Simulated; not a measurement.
# Hf_Al (−1) in a 54-atom cell of AlN (F-43m), part 2 of 2

Aim: the structure, spin and electronic states of Hf_Al in AlN (F-43m) with charge −1. The model is a cell of 54 host atoms with 1 Al taken out and 1 Hf put in.

Plane-wave PAW DFT, r2SCAN; relaxation and single points of a defect supercell at fixed charge in a uniform background.

So far: The starting structure; Geometry, r2SCAN.

## (3) Levels and charges at this geometry

Level of this step: plane-wave PAW DFT, r2SCAN; single point of a charged defect supercell on the structure relaxed with r2SCAN.

The relaxed structure is kept and the sampling changed to a 2×2×2 shifted mesh. This run also reports how far each state near the gap is spread, and the spin density at the nuclei.

The sampling is now a 2×2×2 shifted mesh.

Contents of qm1_M2.point/input.yaml:

```yaml
crystal:
  checkpoint: "../qm1_M2.relax.run"
  host: checkpoint
total_charge: -1
basis:
  ecutwfc: 500
  xc_grid: 2
hamiltonian:
  xc: r2scan
kpoints:
  mp_grid: { grid: [2, 2, 2], shift: [0.5, 0.5, 0.5] }
magnetization:
  spin_polarized: true
  initial_magnetization: 2
  spin_locking: { lock_magnetization: hard }
scf:
  occupations: { method: fermi_dirac, width: 0.01 }
  max_iter: 100
output:
  forces: true
  eigenvalues: true
  charged_corrections:
    epsilon: 4.64
    static_epsilon: 8.52
    defect_position: [0.333333, 0.666667, 0.666667]
  eigenstates: { localisation: true }
  populations: true
  efg: {}
checkpoint:
  read: "../qm1_M2.relax.run"
  write: "../qm1_M2.point.run"
  compress: false
  write_wavefunctions: false
  write_every: 100000
```

Launch:

```
$ dft run input.yaml --threads 4 --pin off --max-ram 7536MiB --backend cpu --events-out ev --progress --plain --runs-dir out
```

Numbers of over 12 decimals in the logs are rounded to 6 here.

What it wrote:

```text
[...]
crystal.checkpoint: the structure is that of <dir>, a `relax` run, at its step 7: its result, under r2scan at a charge of -1 e; 54 atoms read, 0 with a starting moment; crystal.structure_sha256 for this input is
Hf: output.efg is read without spin–orbit coupling, which moves field gradients at and beside such atoms by some per cent and up to a factor of two; PAW files take it under magnetization.noncollinear and magnetization.spin_orbit
[...]
Crystal: 54 atoms, lattice volume = 563.217 Å³
Basis set: ecut = 500 eV, 14331 PW (Γ), exchange–correlation on 144×144×144 points (8 copies of the dense FFT grid, shifted against one another)
Bands: 175, of which v1, the nominal top of the filled ones, is band 120 counted from 1 (119 counted from 0)
Symmetry: 1 space group operations
[...]
k-points: 4 of 8 (time reversal used)
[...]
Stability of the state it starts from, as read at its close in the collinear treatment: not read, because the mixer in use, unlike msr1, does not test its closes by its own steps (another_mixer); its run was given moments
Starting moments: Σ|m| = 2 μB on 54 of 54 sites; this step starts from the density that it was given
[...]
SCF iter  11: F=-40246.464104 eV  HF=-40246.464104 eV  |F-HF|=6.91e-10  |Δ(HF+E_count)|=   2.04e-9  Δρ=6.29e-7 (↑6.23e-7 ↓6.29e-7)  dr2=6.00e-9  dr2_τ=8.02e-11  dr2_m=8.33e-11  M=2.000 μB ∫|m|=2.075 μB  ethr=8.33e-12  ⟨swp⟩=2.5  Hψ=2399  notcnv=0
SCF 1 converged in 11 iterations: F = -40246.464104 eV  dr2 = 6.00e-9
[...]
this state was not tested for a lower state beside it, because the mixer in use, unlike msr1, does not test its closes by its own steps (another_mixer; see scf.mixing.algorithm and scf.lower_state_search)
SCF converged after 11 iterations
Magnetization: 2.0000 μB (121.0000 up, 119.0000 down)
Absolute magnetization: 2.0829 μB (∫|ρ↑−ρ↓|, with the PAW one-centre terms)
[...]
Per-site moments (μB) at R_I (Å): [(0.00247647, 0.773441), (0.00230125, 0.777369), (0.00147035, 0.771860), [... 51 left out ...]
Free energy (F): -40246.464104 eV
[...]
Internal energy: -40246.464104 eV  (E = F + TS)
E sigma→0 (E₀):  -40246.464104 eV
Fermi energy:    11.331069 (↑ 11.512097, ↓ 9.374372) eV
[...]
--- Forces (eV/Å), atoms counted from 1 ---
  atom   1  Al     0.04972939     0.02614540     0.02631664
  atom   2  N     -0.03787720    -0.04052765    -0.03974430
  [... 10 atoms left out ...]
  atom  13  Al     0.14908464    -0.06116818    -0.07250261
  [... 4 atoms left out ...]
  atom  18  N     -0.07493614     0.00901983     0.01180346
  [... 2 atoms left out ...]
  atom  21  Al    -0.05718948    -0.05986636     0.11317663
  [... 1 atom left out ...]
  atom  23  Al     0.11895886     0.07675887     0.09880087
  [... 1 atom left out ...]
  atom  25  Al    -0.05786315     0.11378583    -0.06186985
  [... 4 atoms left out ...]
  atom  30  N      0.02916709    -0.06658282    -0.00459263
  atom  31  Al     0.11864455     0.09794946     0.07869988
  [... 2 atoms left out ...]
  atom  34  N      0.02759593    -0.01021364    -0.06327316
  atom  35  Hf    -0.19702970    -0.02708698    -0.02718686
  atom  36  N      0.10672333    -0.01935881    -0.01763153
  [... 18 atoms left out ...]
  max |Σ_I F_I| component: 5.25e-2 eV/Å
--- PAW observables at the nuclei: V_zz in 10²¹ V/m², potentials from the cell's mean, atoms counted from 1 ---
  [... 24 lines on atoms farther from the defect left out ...]
  atom  13  Al V_zz =    -0.420194   η = 0.9048   by run symmetry: allowed
            electrostatic potential = -1231.480321 V   contact ρ = 10063.361159 e/Å³   contact ρ_s (e/Å³): all electrons +0.014188, valence +0.012236
  [... 8 lines on atoms farther from the defect left out ...]
  atom  18  N  V_zz =    -2.390431   η = 0.1171   by run symmetry: allowed
[...]
atom  21  Al V_zz =    -0.284840   η = 0.6513   by run symmetry: allowed
[...]
atom  23  Al V_zz =    +0.425566   η = 0.7104   by run symmetry: allowed
[...]
atom  25  Al V_zz =    -0.283839   η = 0.6548   by run symmetry: allowed
[...]
atom  30  N  V_zz =    -1.850508   η = 0.2636   by run symmetry: allowed
[...]
atom  31  Al V_zz =    +0.427351   η = 0.7051   by run symmetry: allowed
[...]
atom  34  N  V_zz =    -1.850139   η = 0.2638   by run symmetry: allowed
[...]
atom  35  Hf V_zz =    +9.823006   η = 0.4047   by run symmetry: allowed
[...]
atom  36  N  V_zz =    -2.425378   η = 0.1000   by run symmetry: allowed
[...]
--- Charged-cell corrections in eV (Makov–Payne, q = -1.000 e, ε = 4.640 of the electrons, 8.520 with the ions) ---
[...]
E_corr1          = +0.542689  (monopole, q²α_M/2εL)
  F Makov-Payne    = n/a  (the rows are of the electrons' constant alone; dft place-levels tells what screens the charge)
[...]
--- Band table (eV; the first three rows and the last of 8) ---
[...]
[... further k-points left out ...]
--- Löwdin populations: 54 sites ---
  site symbol       q [e]    m [muB]
     0     Al      1.8832     0.0192
     1      N      6.0722     0.0033
  [... 10 atoms left out ...]
    12     Al      1.9460     0.0973
  [... 4 atoms left out ...]
    17      N      5.9637     0.0172
  [... 2 atoms left out ...]
    20     Al      1.9499     0.0878
  [... 1 atom left out ...]
    22     Al      1.9488     0.1008
  [... 1 atom left out ...]
    24     Al      1.9498     0.0877
  [... 4 atoms left out ...]
    29      N      6.0057     0.0588
    30     Al      1.9488     0.1008
  [... 2 atoms left out ...]
    33      N      6.0057     0.0588
    34     Hf     24.9613     0.5111
    35      N      5.9616     0.0172
  [... 18 atoms left out ...]
  spilling = 0.008344 (of n_electrons = 240.000000)
```

Run time: 2 min. Hardware: 4 threads of Arm Neoverse V1, shared host; peak memory 3.2 GiB; 7.8 min of CPU time.

In the SCF lines HF is the Harris–Foulkes energy and dr2 the Hartree energy of the density residual, in eV; the loop may stop once dr2 is under the threshold and the program's other checks hold. Hψ counts applications of the Hamiltonian.

Under r2SCAN at a 2×2×2 shifted mesh the largest force component on this structure is 0.20 eV/Å, so it isn't at rest in these settings.

From eigenstates.tsv, first k-point; energies on the run's zero. The participation number counts the atoms that a state is spread over, of 54; bands count from 0.

```tsv
spin	band	energy (eV)	occupation	participation	largest share on	share
down	113	6.929	1.00	26.3	N50	0.08
down	114	6.956	1.00	24.0	N20	0.10
down	115	7.043	1.00	26.0	N20	0.09
down	116	7.108	1.00	25.5	N18	0.10
down	117	7.200	1.00	21.7	N20	0.13
down	118	7.232	1.00	21.4	N20	0.11
down	119	12.069	0.00	24.3	Hf35	0.15
down	120	12.234	0.00	26.2	Hf35	0.14
down	121	12.293	0.00	33.6	Hf35	0.11
down	122	12.527	0.00	51.9	N10	0.03
down	123	12.824	0.00	25.1	Hf35	0.16
up	115	7.003	1.00	25.4	N20	0.11
up	116	7.074	1.00	24.7	N18	0.11
up	117	7.166	1.00	25.1	N20	0.11
up	118	7.203	1.00	21.8	N20	0.12
up	119	10.822	1.00	15.5	Hf35	0.19
up	120	11.054	1.00	14.7	Hf35	0.20
up	121	12.108	0.00	23.1	Hf35	0.16
up	122	12.365	0.00	41.6	Hf35	0.08
up	123	12.549	0.00	27.4	Hf35	0.15
up	124	12.672	0.00	28.5	Hf35	0.14
up	125	12.866	0.00	39.1	Hf35	0.09
```

Under r2SCAN at the first k-point of a 2×2×2 shifted mesh, the highest filled state is spin up, spread over 15 of 54 atoms, and the lowest empty one, 1.01 eV above it, is spin down, spread over 24 of 54 atoms.

Löwdin populations of the atoms near the centre, and their excess over far atoms of the same element, which can also hold differences between inequivalent host sites (the log counts sites from 0):

```tsv
atom	distance from the centre (Å)	electrons	excess
Hf35	0.12	24.961	-
N30	2.03	6.006	-0.065
N34	2.04	6.006	-0.065
N36	2.09	5.962	-0.110
N18	2.09	5.964	-0.107
Al25	3.05	1.950	0.065
Al21	3.05	1.950	0.066
Al31	3.07	1.949	0.064
```

The largest moments in the atoms' spheres: Hf35 0.13, N34 0.03, N30 0.03, N8 0.03, N4 0.03, N26 0.03 μB.

Isotropic hyperfine couplings from the contact spin densities (Fermi contact term with core polarisation, no dipolar part), the largest:

```tsv
atom	isotope	distance from the centre (Å)	contact spin density (e/Å³)	A (MHz)
Hf35	177Hf	0.12	4.35	58.5
N14	14N	3.67	0.409	9.8
N6	14N	3.68	0.409	9.8
N8	14N	3.66	0.364	8.7
N4	14N	3.67	0.364	8.7
N26	14N	3.66	0.358	8.6
N22	14N	3.67	0.358	8.6
N34	14N	2.04	0.246	5.9
N30	14N	2.03	0.246	5.9
Al9	27Al	5.35	0.0638	5.5
```

From the caveats of place-levels on the r2SCAN run of this state at a 2×2×2 shifted mesh, each cut to its opening words:

- charge −1 (2 μB): it parts from the run at its places by a charge that spreads by about 1.7 Å along one vector (1.3 Å or more is wide), by its potential at epsilon 4.64, taken [...]
- charge −1 (2 μB): a band-filling correction moves a carrier to the host's band edge, which changes its energy by -0.083 eV
- charge −1 (2 μB): its alignment with the host at atomic sites is doubtful: the mean over the far sites moves by +0.1621 eV from their farther parts to their nearer, more than [...]
- charge −1 (2 μB): flagged: stability check not made

## (4) What came out

| Property | Result |
| --- | --- |
| charge | −1 |
| total moment | 2.00 μB, locked in the input |
| energy gained in the first finished relaxation of this state as set up | 3.58 eV, from the randomly displaced start |
| largest displacement from the ideal sites | 0.20 Å |
| neighbours of Hf35 | N 2.02, N 2.03, N 2.11, N 2.11, Al 2.98, Al 2.98, Al 2.98, Al 2.98 Å |
| move of Hf35 off its site | 0.13 Å |
| highest filled state at the first k-point | spin up, spread over 15 of 54 atoms |
| lowest empty state at the first k-point | 1.01 eV above it, spin down, spread over 24 of 54 atoms |

**Reading.** At charge −1 the cell relaxes by 3.58 eV from its start (a figure that depends in part on that start) in its first finished relaxation; after the last one (r2SCAN) atoms stand up to 0.20 Å from the ideal sites; at the first k-point the highest filled state is spread over 15 of 54 atoms and the lowest empty one lies 1.01 eV above it. place-levels (r2SCAN) holds charge −1 at 2 μB (lowest) and 0 μB (0.06 eV over the lowest), and puts (0/−1) at 4.38 eV (with band filling) above the valence top, with a gap of 3.93 eV. The energy fell by 3.582 eV from the randomly displaced start; against the sites as typed, N18 ends farthest off, by 0.20 Å, once the mean shift is taken out. Against a neutral run at the same places, place-levels reads the difference in charge as wide (1.65 Å where it is widest against the cell, wide from 1.31 Å); the carrier so read can be that of either run. Under r2SCAN at a 2×2×2 shifted mesh, the place-levels run that reads this state adds a band-filling term of -0.08 eV, which it does where it finds carriers beyond a band edge of the host. Keep in mind: r2SCAN makes the gap too small and tends to spread out bound carriers; spin–orbit coupling, which can matter with heavy atoms, is left out; force components of up to 0.20 eV/Å remain in a run at the final settings.

[Logs are printed without paths, hosts, clocks, repeated set-up lines and the standing remarks that a program may print on its own settings, such as how far it seeks lower states.]

[Hosts, paths, dates, database ids (printed as entryN), source tags and the programs' standing remarks are cut or masked in the printed files.]

[A defect's name tells the site on which it was built; relaxed atoms can leave that site.]

[For some hosts the program warned that the k-mesh of the response run may be too coarse for force constants and the static dielectric constant; such warnings are not shown here.]
